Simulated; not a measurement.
Records of electronic-structure calculations.

```json
{"subject": "ZrN (Fm-3m): phonons and vibrational spectra", "lattice_ang": [[0.0, 2.276, 2.276], [2.276, -0.0, 2.276], [2.276, 2.276, -0.0]], "atoms": [["Zr", 0.5, 0.5, 0.5], ["N", 1.0, 0.0, 0.0]], "method": "DFT PBEsol, scalar-relativistic, plane waves, PAW", "program": "unnamed code", "settings_of_one_run": "cutoff 420 eV, 20×20×20 k-mesh, 4×4×4 q-mesh, Methfessel-Paxton occupations, smearing width 0.2 eV", "cost": "4 runs, 14 min in all on 4 threads of Intel Xeon at 2.70GHz, shared host (the runs of this entry)", "notes": "With no gap, or one that is small against the smearing, the frequencies hang on the k mesh and the smearing, most of all near Kohn anomalies. The phonon runs are without spin polarisation, although the cell has an odd electron count. These are harmonic frequencies at zero temperature: anharmonic shifts, linewidths and thermal expansion are left out.", "results": {"space_group_after_relaxation_within_0p01_a": "Fm-3m", "volume_per_atom": "11.8 Å³", "electronic_character": "no gap on this mesh", "highest_optical_mode_at_the_zone_centre_no_lo_to_term": "501 cm⁻¹", "lowest_optical_zone_centre_mode": "501 cm⁻¹", "lowest_mode_on_the_q_mesh_acoustic_modes_at_gamma_apart": "132 cm⁻¹", "highest_frequency_on_the_path_or_at_a_solved_wavevector": "526 cm⁻¹", "zero_point_energy_per_atom": "62.9 meV", "heat_capacity_at_300_k": "19.7 J/(mol atoms K)", "vibrational_entropy_at_300_k": "19.0 J/(mol atoms K)", "debye_temperature_second_moment": "692 K", "imaginary_modes_on_the_4x4x4_q_mesh": "none"}}
```

[Logs are printed without paths, hosts, clocks, repeated set-up lines and the standing remarks that a program may print on its own settings, such as how far it seeks lower states.]

[Hosts, paths, dates, database ids (printed as entryN), source tags and the programs' standing remarks are cut or masked in the printed files.]
